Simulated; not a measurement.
Entries from a set of simulations; values are calculated unless marked as measured.

```xyz
8
Lattice="4.908 0.000 0.000 0.000 4.908 0.000 0.000 0.000 4.908" Properties=species:S:1:pos:R:3 pbc="T T T" subject="GeRh: which magnetic order is lowest" method="PBE; plane-wave spin-polarised DFT, collinear, PAW, self-consistent single point; PAW set soft_1 (and 1 further level or step)" program="unnamed code" settings_of_one_run="cutoff 420 eV, 6×6×6 k-mesh, Fermi-Dirac occupations, smearing width 0.05 eV, search for lower states off, start orbitals atoms, PAW set soft 1" cost="3 runs, 93 s in all on 4 threads of Arm Neoverse V2, shared host (the runs of this entry)" notes="The program’s warnings: seeded moment not kept. Functional: PBE. The cell is a computed entry of a database, at its computed volume; whether it is the phase that this substance takes at low temperature was not checked, so the results belong to this structure alone. The program’s own search for lower states was off in the run that this rests on." lowest_state_found="non-magnetic" starts_that_kept_a_moment="0 of 3"
Ge    0.816    1.638    3.270
Ge    1.638    3.270    0.816
Ge    3.270    0.816    1.638
Ge    4.092    4.092    4.092
Rh    4.330    3.032    1.876
Rh    3.032    1.876    4.330
Rh    1.876    4.330    3.032
Rh    0.578    0.578    0.578
```

[Logs and program files are shortened in this print: banners, set-up blocks, solver, clock and traceback lines can be left out without a mark of their own.]

[Logs are printed without paths, hosts, clocks, repeated set-up lines and the standing remarks that a program may print on its own settings, such as how far it seeks lower states.]

[Hosts, paths, dates, database ids (printed as entryN), source tags and the programs' standing remarks are cut or masked in the printed files.]

[Where a cell is said to come from a database of computed structures, the database is the Materials Project.]
